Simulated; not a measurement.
# O_F (0) in a 24-atom cell of RbScF4 (Cmcm), part 2 of 2

How does the lattice of RbScF4 (Cmcm) respond to O_F at charge 0, and which states lie at the filling edge? The model is a cell of 24 host atoms with 1 F taken out and 1 O put in.

Plane-wave PAW DFT, r2SCAN; relaxation and single points of a defect supercell.

So far: Set-up; Relaxing the atoms, r2SCAN.

**3. Levels and charges at this geometry**

Level of this step: plane-wave PAW DFT, r2SCAN; single point of a neutral defect supercell on the structure relaxed with r2SCAN.

Defect states can disperse in a cell of this size, so the energy is taken again at a 2×2×2 shifted mesh, on the relaxed structure. This run also reports how far each state near the gap is spread, and the spin density at the nuclei.

The sampling is now a 2×2×2 shifted mesh.

Contents of q0_M1.point/input.yaml:

```yaml
crystal:
  checkpoint: "../q0_M1.relax.run"
  host: checkpoint
basis:
  ecutwfc: 500
  xc_grid: 2
hamiltonian:
  xc: r2scan
kpoints:
  mp_grid: { grid: [2, 2, 2], shift: [0.5, 0.5, 0.5] }
magnetization:
  spin_polarized: true
  initial_magnetization: 1
  spin_locking: { lock_magnetization: hard }
scf:
  occupations: { method: fermi_dirac, width: 0.01 }
  max_iter: 60
output:
  forces: true
  eigenvalues: true
  charged_corrections:
    epsilon: [2.16, 2.2, 2.18]
    static_epsilon: [7.38, 6.94, 7.66]
    defect_position: [0.25, 0.0, 0.5]
  eigenstates: { localisation: true }
  populations: true
  efg: {}
  band_densities: [{ bands: [v1, v1] }, { bands: [c1, c1] }]
  write_density: true
  write_potential: true
  volumetric_format: npy
  elf: true
checkpoint:
  read: "../q0_M1.relax.run"
  write: "../q0_M1.point.run"
  compress: false
  write_wavefunctions: false
  write_every: 100000
```

The run is started by

```console
dft run input.yaml --threads 2 --pin off --max-ram 3768MiB --backend cpu --events-out ev --progress --plain --runs-dir out
```

Numbers of over 12 decimals in the logs are rounded to 6 here.

Log:

```text
[...]
crystal.checkpoint: the structure is that of <dir>, a `relax` run, at its step 17: its result, under r2scan at a charge of 0 e; 24 atoms read, 0 with a starting moment; crystal.structure_sha256 for this input is
Rb: output.efg is read without spin–orbit coupling, which moves field gradients at and beside such atoms by some per cent and up to a factor of two; PAW files take it under magnetization.noncollinear and magnetization.spin_orbit
[...]
Crystal: 24 atoms, lattice volume = 425.377 Å³
Basis set: ecut = 500 eV, 10819 PW (Γ), exchange–correlation on 120×100×120 points (8 copies of the dense FFT grid, shifted against one another)
Bands: 120, of which v1, the nominal top of the filled ones, is band 96 counted from 1 (95 counted from 0)
Symmetry: 1 space group operations
[...]
k-points: 4 of 8 (time reversal used)
[...]
Stability of the state it starts from, as read at its close in the collinear treatment: not read, because the mixer in use, unlike msr1, does not test its closes by its own steps (another_mixer); its run was given moments
Starting moments: Σ|m| = 1 μB on 24 of 24 sites; this step starts from the density that it was given
[...]
SCF iter   9: F=-34432.747589 eV  HF=-34432.747589 eV  |F-HF|=2.78e-8  |Δ(HF+E_count)|=   9.93e-8  Δρ=3.00e-6 (↑2.13e-6 ↓3.00e-6)  dr2=4.58e-8  dr2_τ=7.46e-10  dr2_m=1.12e-9  M=1.000 μB ∫|m|=1.128 μB  ethr=5.24e-11  ⟨swp⟩=8.5  Hψ=5613  notcnv=0
SCF 1 converged in 9 iterations: F = -34432.747589 eV  dr2 = 4.58e-8
[...]
this state was not tested for a lower state beside it, because the mixer in use, unlike msr1, does not test its closes by its own steps (another_mixer; see scf.mixing.algorithm and scf.lower_state_search)
SCF converged after 9 iterations
Magnetization: 1.0000 μB (96.0000 up, 95.0000 down)
Absolute magnetization: 1.1289 μB (∫|ρ↑−ρ↓|, with the PAW one-centre terms)
[...]
Per-site moments (μB) at R_I (Å): [(0.000177043, 1.155458), (-0.000161803, 1.143804), (-0.00850558, 0.810144), [... 21 left out ...]
Free energy (F): -34432.747589 eV
[...]
Internal energy: -34432.747589 eV  (E = F + TS)
E sigma→0 (E₀):  -34432.747589 eV
Fermi energy:    2.466013 (↑ 4.130993, ↓ 2.466013) eV
[...]
--- Forces (eV/Å), atoms counted from 1 ---
  atom   1  Rb    -0.00362667    -0.00658029     0.00098696
  atom   2  Rb     0.00664563     0.00555688    -0.00050130
  atom   3  Sc     0.04968650     0.06158133    -0.00647576
  [... 1 atom left out ...]
  atom   5  O      0.00458896    -0.04098225    -0.04268255
  [... 3 atoms left out ...]
  atom   9  F      0.03069459    -0.03180281    -0.02740438
  atom  10  F     -0.02685883     0.02087054     0.01744672
  [... 1 atom left out ...]
  atom  12  F     -0.04528760     0.03557428    -0.00459456
  [... 2 atoms left out ...]
  atom  15  Sc    -0.05626774     0.04989087     0.00213031
  [... 5 atoms left out ...]
  atom  21  F      0.01239423    -0.02445787    -0.02281520
  atom  22  F     -0.01233416     0.02183582     0.03061570
  atom  23  F     -0.04816925    -0.03272203    -0.00429244
  atom  24  F      0.00828282     0.04887976    -0.00390622
  max |Σ_I F_I| component: 5.20e-3 eV/Å
--- PAW observables at the nuclei: V_zz in 10²¹ V/m², potentials from the cell's mean, atoms counted from 1 ---
  [... 4 lines on atoms farther from the defect left out ...]
  atom   3  Sc V_zz =    -4.194034   η = 0.6166   by run symmetry: allowed
            electrostatic potential = -2363.207741 V   contact ρ = 48503.089080 e/Å³   contact ρ_s (e/Å³): all electrons -0.150939, valence -0.164257
  [... 2 lines on atoms farther from the defect left out ...]
  atom   5  O  V_zz =   +25.445417   η = 0.1596   by run symmetry: allowed
[...]
atom   9  F  V_zz =    -1.585775   η = 0.9736   by run symmetry: allowed
[...]
atom  10  F  V_zz =    +1.831594   η = 0.4639   by run symmetry: allowed
[...]
atom  12  F  V_zz =    +5.165244   η = 0.1302   by run symmetry: allowed
[...]
atom  15  Sc V_zz =    -3.958726   η = 0.6197   by run symmetry: allowed
[...]
atom  21  F  V_zz =    +1.630065   η = 0.9559   by run symmetry: allowed
[...]
atom  22  F  V_zz =    +1.796976   η = 0.4768   by run symmetry: allowed
[...]
atom  23  F  V_zz =    +4.989536   η = 0.0835   by run symmetry: allowed
[...]
atom  24  F  V_zz =    +5.047147   η = 0.1251   by run symmetry: allowed
[...]
--- Band table (eV; the first three rows and the last of 8) ---
[...]
[... further k-points left out ...]
--- Löwdin populations: 24 sites ---
  site symbol       q [e]    m [muB]
     0     Rb      8.1289     0.0001
     1     Rb      8.1276    -0.0001
     2     Sc      9.5451    -0.0209
  [... 1 atom left out ...]
     4      O      6.4467     0.9659
  [... 3 atoms left out ...]
     8      F      7.5881     0.0224
     9      F      7.5908     0.0251
  [... 1 atom left out ...]
    11      F      7.5272    -0.0001
  [... 2 atoms left out ...]
    14     Sc      9.5436    -0.0208
  [... 5 atoms left out ...]
    20      F      7.5965     0.0173
    21      F      7.5954     0.0192
    22      F      7.5272    -0.0001
    23      F      7.5236    -0.0001
  spilling = 0.002599 (of n_electrons = 191.000000)
--- Band densities, each state counted as filled ---
  window                                       electrons  max residual (eV)  cut levels
  bands: [v1, v1]                    1.000000 + 1.000000             6.6e-5           0
  bands: [c1, c1]                    1.000000 + 1.000000             4.0e-4           0
```

It took 77 s on 2 threads of Arm Neoverse V2, shared host; peak memory 1.4 GiB.

In the SCF lines HF is the Harris–Foulkes energy and dr2 the Hartree energy of the density residual, in eV; the loop may stop once dr2 is under the threshold and the program's other checks hold. Hψ counts applications of the Hamiltonian.

Under r2SCAN at a 2×2×2 shifted mesh the largest force component on this structure is 0.09 eV/Å.

States next to the filling edge at the first k-point, on the run's own zero (eigenstates.tsv). The participation number counts the atoms that a state is spread over, of 24; bands count from 0.

```tsv
spin	band	energy (eV)	occupation	participation	largest share on	share
down	89	0.111	1.00	8.6	F7	0.22
down	90	0.171	1.00	7.9	F20	0.26
down	91	0.185	1.00	9.6	F8	0.16
down	92	0.275	1.00	7.5	F7	0.19
down	93	0.563	1.00	2.8	O5	0.57
down	94	1.410	1.00	1.4	O5	0.86
down	95	3.518	0.00	1.5	O5	0.82
down	96	7.436	0.00	5.4	Sc4	0.27
down	97	7.820	0.00	6.0	Sc4	0.22
down	98	7.878	0.00	4.5	Sc4	0.32
down	99	7.891	0.00	5.3	Sc4	0.29
up	90	0.135	1.00	8.5	F22	0.19
up	91	0.163	1.00	9.1	F20	0.22
up	92	0.174	1.00	10.1	F8	0.15
up	93	0.219	1.00	5.7	O5	0.26
up	94	0.276	1.00	8.0	F7	0.18
up	95	0.820	1.00	1.5	O5	0.83
up	96	7.441	0.00	5.3	Sc4	0.27
up	97	7.827	0.00	6.0	Sc4	0.24
up	98	7.879	0.00	5.2	Sc16	0.29
up	99	7.888	0.00	5.1	Sc4	0.30
up	100	7.946	0.00	4.6	Sc16	0.38
```

Under r2SCAN at the first k-point of a 2×2×2 shifted mesh, the highest filled state is spin down, spread over 1 of 24 atoms, and the lowest empty one, 2.11 eV above it, is spin down, spread over 1 of 24 atoms.

Löwdin populations of the atoms near the centre, and their excess over far atoms of the same element, which can also hold differences between inequivalent host sites (the log counts sites from 0):

```tsv
atom	distance from the centre (Å)	electrons	excess
O5	0.30	6.447	-
Sc15	2.07	9.544	0.043
Sc3	2.07	9.545	0.044
F10	2.70	7.591	0.022
F22	2.77	7.595	0.027
F9	2.78	7.588	0.019
F24	2.80	7.524	-0.045
F12	2.81	7.527	-0.041
```

The largest moments in the atoms' spheres: O5 0.82, F10 0.03, F9 0.02, F22 0.02, F21 0.02, Sc15 -0.01 μB.

Isotropic hyperfine couplings from the contact spin densities (Fermi contact term with core polarisation, no dipolar part), the largest:

```tsv
atom	isotope	distance from the centre (Å)	contact spin density (e/Å³)	A (MHz)
O5	17O	0.30	0.676	-60.7
F10	19F	2.70	0.0684	42.7
F9	19F	2.78	0.0587	36.6
F22	19F	2.77	0.0500	31.1
F21	19F	2.85	0.0434	27.1
Sc15	45Sc	2.07	-0.151	-24.4
Sc3	45Sc	2.07	-0.151	-24.3
F17	19F	4.10	-0.0244	-15.2
F23	19F	3.14	-0.00518	-3.2
F24	19F	2.80	-0.00505	-3.1
```

Spin density in the ac plane at fractional y = 0.000, through the centre, with atoms of Sc and O and F within 0.45 Å of it.

Ten even steps from '_' (-0.02 e/Å³) to '@' (0.41 e/Å³), each cell a mean:
```
______________________________________________
______________________________________________
______________________________________________
______________________________________________
______________________________________________
______________________________________________
______________________________________________
______________________________________________
__________....________________________________
__________@@@@________________________________
__________####________________________________
______________________________________________
______________________________________________
______________________________________________
______________________________________________
______________________________________________
______________________________________________
______________________________________________
______________________________________________
______________________________________________
______________________________________________
______________________________________________
```
Columns run along a (8.2 Å), rows up along c (8.0 Å). Atoms in or near the plane, at fractional coordinates: Sc at (0.00, 0.50), Sc at (0.00, 0.00), O at (0.25, 0.54), F at (0.25, 0.97), F at (0.53, 0.75), F at (0.03, 0.25), Sc at (0.50, 0.50), Sc at (0.50, 0.00), F at (0.75, 0.46), F at (0.75, 0.03).

Valence density in the ac plane at fractional y = 0.000, through the centre, with atoms of Sc and O and F within 0.45 Å of it. It is the smooth field of the valence electrons, not physical close to the nuclei.

Values in units of 1e0 e/Å³, 12 rows by 16 columns, each cell a mean:
```
4.5 1.5 0.6 5.2 8.0 1.6 0.6 3.4 4.5 1.4 0.3 1.1 1.6 0.5 0.6 3.6
0.5 0.1 0.1 0.5 0.7 0.2 0.1 0.3 0.7 0.4 0.1 0.1 0.1 0.1 0.2 0.6
1.1 0.2 0.0 0.0 0.0 0.0 0.1 0.7 3.3 2.5 0.4 0.0 0.0 0.1 0.9 2.5
0.8 0.1 0.1 0.1 0.1 0.1 0.1 0.5 2.0 1.6 0.3 0.0 0.0 0.1 0.6 1.6
0.9 0.3 0.3 1.6 2.2 0.7 0.2 0.7 1.1 0.4 0.1 0.1 0.1 0.1 0.2 0.8
5.7 1.9 0.8 4.6 6.2 1.7 0.8 4.6 6.0 2.1 0.5 2.2 3.2 0.8 1.0 4.8
4.4 1.3 0.3 1.0 1.3 0.5 0.5 3.3 4.5 1.5 0.7 5.5 8.2 1.6 0.7 3.6
0.6 0.3 0.1 0.1 0.1 0.1 0.1 0.5 0.5 0.2 0.2 0.7 0.9 0.3 0.1 0.4
2.9 1.1 0.1 0.0 0.0 0.1 0.4 2.0 1.6 0.3 0.0 0.0 0.0 0.0 0.2 1.2
2.0 0.8 0.1 0.0 0.0 0.1 0.3 1.3 1.1 0.2 0.1 0.1 0.1 0.1 0.1 0.9
1.0 0.3 0.1 0.2 0.2 0.1 0.2 0.8 1.0 0.3 0.3 1.5 2.2 0.5 0.2 0.7
5.7 1.9 0.5 2.9 4.4 1.0 0.8 4.7 5.9 2.0 0.8 6.2 9.3 1.8 0.9 4.6
```
Columns run along a (8.2 Å), rows up along c (8.0 Å). Atoms in or near the plane, at fractional coordinates: Sc at (0.00, 0.50), Sc at (0.00, 0.00), O at (0.25, 0.54), F at (0.25, 0.97), F at (0.53, 0.75), F at (0.03, 0.25), Sc at (0.50, 0.50), Sc at (0.50, 0.00), F at (0.75, 0.46), F at (0.75, 0.03).

Electrostatic potential energy in the ac plane at fractional y = 0.000, through the centre, with atoms of Sc and O and F within 0.45 Å of it. With pseudopotentials it is smooth inside the atoms' cores, unlike the true potential.

Values in eV, 12 rows by 16 columns, each cell a mean:
```
-45 -19  -1 -28 -35  -8  -7 -37 -45 -18   1  -2  -6   3  -9 -38
 -4   1   6   6   4   7   4  -2  -5   1   7   9   9   8   4  -3
 -2   8   9   9  10   9   8   3 -23 -17   7   9   9   9   1 -19
  1   7   9   9   9   9   8   4 -13  -8   8   9   9   9   4 -10
-12  -2   5  -7 -12   3   2  -9 -12  -3   5   8   9   7   1  -9
-53 -23  -3 -33 -44 -11 -10 -46 -54 -25  -1 -11 -17  -1 -13 -47
-43 -17   2  -1  -4   4  -6 -36 -45 -19  -2 -29 -36  -9  -9 -38
 -4   2   7   9   9   8   4  -2  -4   2   6   4   1   7   4  -2
-22  -1   9   9   9   9   7 -14  -9   8   9   9   9   9   8  -3
-14   2   8   9   9   9   7  -6  -4   7   9   9   9   9   8   0
-11  -2   5   8   8   7   1  -9 -12  -3   5  -4  -9   4   1  -8
-53 -24  -1 -16 -23  -3 -11 -46 -54 -25  -3 -32 -39 -11 -12 -46
```
Columns run along a (8.2 Å; values clipped at the 3rd and 97th percentile), rows up along c (8.0 Å). Atoms in or near the plane, at fractional coordinates: Sc at (0.00, 0.50), Sc at (0.00, 0.00), O at (0.25, 0.54), F at (0.25, 0.97), F at (0.53, 0.75), F at (0.03, 0.25), Sc at (0.50, 0.50), Sc at (0.50, 0.00), F at (0.75, 0.46), F at (0.75, 0.03).

From the caveats of place-levels on the r2SCAN run of this state at a 2×2×2 shifted mesh, each cut to its opening words:

- charge 0 (1 μB): its alignment with the host at atomic sites is doubtful: the mean over the far sites moves by +0.0564 eV from their farther parts to their nearer, more than [...]
- charge 0 (1 μB): its displacements don't fall off away from the defect: farther atoms stand 0.071 Å off the host's places
- charge 0 (1 μB): flagged: stability check not made

**4. Results**

- charge: 0
- total moment: 1.00 μB, locked in the input
- energy gained in the first finished relaxation of this state as set up: 0.24 eV, from the randomly displaced start
- largest displacement from the ideal sites: 0.35 Å
- neighbours of O5: Sc 2.09, Sc 2.09, F 2.74, F 2.77, F 2.81, F 2.84 Å
- move of O5 off its site: 0.29 Å
- highest filled state at the first k-point: spin down, spread over 1 of 24 atoms
- lowest empty state at the first k-point: 2.11 eV above it, spin down, spread over 1 of 24 atoms
- largest moment in an atom's sphere: 0.82 μB on O5
- largest contact hyperfine coupling: -61 MHz (17O, O5)

In words: At charge 0 the cell relaxes by 0.24 eV from its start (a figure that depends in part on that start) in its first finished relaxation; after the last one (r2SCAN) atoms stand up to 0.35 Å from the ideal sites; at the first k-point the highest filled state is spread over 1 of 24 atoms and the lowest empty one lies 2.11 eV above it. place-levels (r2SCAN) holds charge 0 at 1 μB, and puts (0/−1) at 2.70 eV above the valence top, with a gap of 6.76 eV. The energy fell by 0.241 eV from the randomly displaced start; against the sites as typed, F11 ends farthest off, by 0.35 Å, once the mean shift is taken out. Limits: the images are only 6.8 Å apart; r2SCAN makes the gap too small and tends to spread out bound carriers.

[Logs are printed without paths, hosts, clocks, repeated set-up lines and the standing remarks that a program may print on its own settings, such as how far it seeks lower states.]

[Hosts, paths, dates, database ids (printed as entryN), source tags and the programs' standing remarks are cut or masked in the printed files.]

[A defect's name tells the site on which it was built; relaxed atoms can leave that site.]

[For some hosts the program warned that the k-mesh of the response run may be too coarse for force constants and the static dielectric constant; such warnings are not shown here.]
